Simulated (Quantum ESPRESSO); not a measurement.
# Bands by layer and vacuum level of the (100) face of rock-salt LiF (16-atom slab), part 5 of 5

Wanted: the bands by layer, the work function or ionisation potential, and valence spectra of the (100) face of rock-salt LiF (16-atom slab).

Quantum ESPRESSO 7.5; DFT, PBEsol, plane waves, ultrasoft GBRV pseudopotentials, scalar-relativistic.

So far, gap on the k-mesh (eV): step 2 (relaxation) 6.93; step 3 (self-consistent run) 6.92.

### 6. Bands by layer (continued)

A(k,E), top over k along the path and E. Zero: valence-band maximum.

Ten even steps from '_' (0.00 eV⁻¹) to '@' (3.32 eV⁻¹), each cell a mean:
```
______________::::..____________________________::::________
____________________________________________________________
____________________________________________________________
____________________________________________________________
____________________________________________________________
____________________________________________________________
____________________________________________________________
____________________________________________________________
____________________________________________________________
____________________________________________________________
____________________________________________________________
........::--++******++++++++==::........::--==++****++++++++
====++**%%@@@@@@@@@@%%%%%%%%@@@@##****##@@@@@@@@@@@@@@%%%%%%
%%%%%%##********++++++==------==**##%%%%++++****++++++==----
++++++****==::....::--==------==++++==--==++==::....::====--
====++==::::::....::::--==========++++++==--::::....::--====
==--..________......________________....______......________
____________________________________________________________
____________________________________________________________
____________________________________________________________
____________________________________________________________
____________________________________________________________
```
Columns: k along the path (Å⁻¹) from 0 to 6.23 (not evenly spaced); rows upwards: E (eV) from -6.32 to 7.08.

A(k,E), middle over k along the path and E. Zero: valence-band maximum.

Values in eV⁻¹, 12 rows by 16 columns, each cell a mean:
```
0.01 0.01 0.01 0.01 0.01 0.01 0.01 0.01 0.01 0.01 0.01 0.01 0.01 0.01 0.01 0.01
0.01 0.01 0.01 0.01 0.01 0.01 0.01 0.01 0.01 0.01 0.01 0.01 0.01 0.01 0.01 0.01
0.01 0.01 0.01 0.02 0.02 0.02 0.02 0.02 0.01 0.01 0.01 0.02 0.02 0.02 0.02 0.02
0.02 0.02 0.02 0.03 0.03 0.03 0.03 0.03 0.02 0.02 0.02 0.02 0.03 0.03 0.03 0.03
0.03 0.04 0.05 0.06 0.06 0.06 0.05 0.05 0.04 0.04 0.04 0.05 0.06 0.06 0.05 0.05
0.08 0.10 0.14 0.20 0.22 0.20 0.19 0.18 0.12 0.10 0.11 0.15 0.20 0.22 0.20 0.18
0.60 1.37 2.42 3.22 3.57 3.28 3.42 3.34 2.28 1.48 1.72 2.73 3.28 3.54 3.29 3.41
3.84 3.22 3.06 2.99 2.71 2.68 1.85 1.79 2.73 3.28 3.25 2.75 2.90 2.72 2.55 1.81
2.23 2.74 1.98 1.08 0.85 1.38 2.11 2.23 2.43 2.63 2.39 1.95 1.09 0.89 1.52 2.15
0.83 0.27 0.13 0.23 0.37 0.18 0.17 0.19 0.17 0.21 0.20 0.14 0.25 0.35 0.16 0.18
0.07 0.06 0.04 0.04 0.04 0.04 0.05 0.05 0.05 0.05 0.05 0.04 0.04 0.04 0.04 0.05
0.03 0.03 0.02 0.02 0.02 0.02 0.02 0.02 0.02 0.03 0.03 0.02 0.02 0.02 0.02 0.02
```
Columns: k along the path (Å⁻¹) from 0 to 6.23 (not evenly spaced); rows upwards: E (eV) from -6.32 to 7.08.

Peaks of A(k,E) at the labelled points: for each region the eleven nearest the zero at most, each over 6 % of that point's highest, and the highest may be left out; weight and spread sum the levels within three half widths or 0.3 eV, so near peaks share levels. Peaks of the spectral function, the first 40 of 97 rows:

```tsv
point	weight on	E (eV)	A (1/eV)	weight near the peak	rms spread of levels (eV)
(½,0)	total	-3	7.761	6	0.19
(½,0)	total	-2.66	6.507	6	0.281
(½,0)	total	-2.28	6.229	6	0.317
(½,0)	total	-1.88	6.714	6	0.293
(½,0)	total	-1.12	16.08	12	0.197
(½,0)	total	-0.42	5.398	2	0
(½,0)	top	-2.96	1.83	1.414	0.181
(½,0)	top	-2.66	1.802	1.632	0.272
(½,0)	top	-2.28	1.493	1.505	0.321
(½,0)	top	-1.86	1.616	1.56	0.299
(½,0)	top	-1.52	2.403	2.9	0.261
(½,0)	top	-1.18	3.663	2.674	0.18
(½,0)	top	-0.4	2.311	0.992	0
(½,0)	middle	-3.1	3.243	2.386	0.203
(½,0)	middle	-2.66	2.476	2.03	0.267
(½,0)	middle	-2.28	2.417	2.26	0.312
(½,0)	middle	-1.88	2.325	2.135	0.297
(½,0)	middle	-1.52	2.705	3.038	0.295
(½,0)	middle	-1.04	7.031	4.359	0.107
Γ	total	-3.04	2.822	2	0.15
Γ	total	-2.76	2.974	2	0.15
Γ	total	-2.26	2.873	1	0
Γ	total	-1.64	3.444	1	0
Γ	total	-1.04	12.95	10	0.192
Γ	total	-0.62	12.01	12	0.274
Γ	total	-0.16	16.29	10	0.117
Γ	total	6.94	4.148	2	0.024
Γ	top	-2.76	0.752	0.392	0.137
Γ	top	-2.26	0.813	0.299	0
Γ	top	-1.64	0.811	0.235	0
Γ	top	-1	2.976	2.35	0.183
Γ	top	-0.62	2.944	2.99	0.279
Γ	top	-0.14	4.622	2.714	0.11
Γ	top	6.94	1.68	0.812	0.024
Γ	middle	-3.06	1.477	0.844	0.136
Γ	middle	-2.26	1.07	0.372	0
Γ	middle	-1.64	1.35	0.388	0
Γ	middle	-1.06	5.148	4.097	0.197
Γ	middle	-0.62	4.784	4.587	0.262
Γ	middle	-0.2	5.593	4.585	0.201
```

States with weight above 0.08 nearest the zero at (½,0) of the zone, within the window kept, -3.1 to 7.3 eV (levels that the program groups as degenerate share a row):

```tsv
E (eV)	weight, total	weight, top	weight, middle
-2.96	2.00	0.57	0.45
-2.65	2.00	0.60	0.79
-2.27	2.00	0.46	0.80
-1.88	2.00	0.44	0.68
-1.55	2.00	0.65	0.66
-1.30	2.00	0.71	0.33
-1.14	4.00	1.09	1.38
-1.04	2.00	0.15	1.13
-0.94	2.00	0.07	1.53
-0.40	2.00	0.99	0.01
```

States with weight above 0.08 nearest the zero at Γ of the zone, within the window kept, -3.1 to 7.3 eV (levels that the program groups as degenerate share a row):

```tsv
E (eV)	weight, total	weight, top	weight, middle
-1.01	2.00	0.57	0.48
-0.83	2.00	0.56	0.87
-0.64	1.00	0.32	0.33
-0.61	2.00	0.41	0.91
-0.39	2.00	0.31	0.86
-0.33	1.00	0.36	0.16
-0.21	2.00	0.46	0.97
-0.15	1.00	0.16	0.53
-0.11	2.00	0.86	0.16
-0.08	2.00	0.56	0.66
```

States with weight above 0.08 nearest the zero at (0,½) of the zone, within the window kept, -3.1 to 7.3 eV (levels that the program groups as degenerate share a row):

```tsv
E (eV)	weight, total	weight, top	weight, middle
-2.21	2.00	0.52	0.88
-1.88	2.00	0.64	0.52
-1.23	2.00	0.36	0.94
-0.88	2.00	0.58	0.57
-0.54	2.00	0.52	0.80
-0.42	2.00	0.99	0.01
-0.33	2.00	0.00	1.50
-0.32	2.00	0.00	1.52
-0.32	2.00	0.59	0.58
0.00	2.00	1.00	0.00
```

States with weight above 0.08 nearest the zero at (½,½) of the zone, within the window kept, -3.1 to 7.3 eV (levels that the program groups as degenerate share a row):

```tsv
E (eV)	weight, total	weight, top	weight, middle
-2.21	2.00	0.52	0.88
-1.88	2.00	0.64	0.52
-1.23	2.00	0.36	0.94
-0.88	2.00	0.58	0.57
-0.54	2.00	0.52	0.80
-0.42	2.00	0.99	0.01
-0.33	2.00	0.00	1.50
-0.32	2.00	0.00	1.52
-0.32	2.00	0.59	0.58
0.00	2.00	1.00	0.00
```

### 7. What came out

```json
{"ionisation potential": "7.68 eV", "electron affinity (Kohn–Sham)": "0.76 eV", "states held at the top": "0.00 eV at (0,½) (50 % on each face); -0.40 eV at (½,0) (50 % on each face); -0.42 eV at (0,½) (50 % on each face)"}
```

The valence top of the (100) face of rock-salt LiF (16-atom slab) lies 7.68 eV below the vacuum and the lowest empty level 0.76 eV. The gap on the path is indirect, from (0,½) to Γ. 3 levels of weight over 0.3 between −3.0 and 3.0 eV at the labelled points keep to the outer layers (over 36 % in the top region, under 6 % in the middle), as surface states do (in so thin a slab a quantum-well level with a node in the middle can look the same); of these the nearest to the zero is at 0.00 eV ((0,½)). At 21.2 eV the valence spectrum has its highest listed peaks within 10.8 eV at 0.5 eV (F 2p) and 2.2 eV (F 2p). At 1486.7 eV the valence spectrum has its highest listed peaks within 13 eV at 0.5 eV (F 2p) and 2.2 eV (F 2p), and the deeper F 2s line at 19.4 eV is higher still. The shell named is the one with most of the intensity, cross sections included, not always the one with most states there. In the main run, from 1486.7 eV towards hard X-rays the F 2s share grows by 16 points, as its cross section falls more slowly with photon energy than those of the shells it gains on. The affinity uses the Kohn–Sham gap, which is too small, so the true affinity is lower and the true ionisation potential usually higher.

Wall times in the study that this comes from, which may hold more runs than are used here (PBEsol, LiF, 16 atoms, cutoff 544.2 eV), on shared hosts:

| program | run | k-mesh | hardware | wall time |
| --- | --- | --- | --- | --- |
| Quantum ESPRESSO's pw.x | relaxation of atoms | 10×10×1 | 4 MPI ranks of Arm Neoverse V2 | 25 min |
| Quantum ESPRESSO's pw.x | SCF | 12×12×1 | 4 MPI ranks of Arm Neoverse V2 | 2.4 min |
| Quantum ESPRESSO's pp.x and average.x | post-processing | 12×12×1 | 1 thread of Arm Neoverse V2 | 1.5 s |
| Quantum ESPRESSO's projwfc.x | projections | 12×12×1 | 4 MPI ranks of Arm Neoverse V2 | 1.9 s |
| Quantum ESPRESSO's pw.x | bands at fixed density | – | 4 MPI ranks of Arm Neoverse V2 | 55 s |

Each time is that of one step. Some steps read the files of earlier runs, which need not all be listed here.

[Logs are printed without paths, hosts, clocks, repeated set-up lines and the standing remarks that a program may print on its own settings, such as how far it seeks lower states.]

[Hosts, paths, dates, database ids (printed as entryN), source tags and the programs' standing remarks are cut or masked in the printed files.]

[Maps of the electrostatic potential energy from the unnamed code leave out the sawtooth potential of an applied field or a dipole correction, so their vacuum need not be flat; work functions include it.]
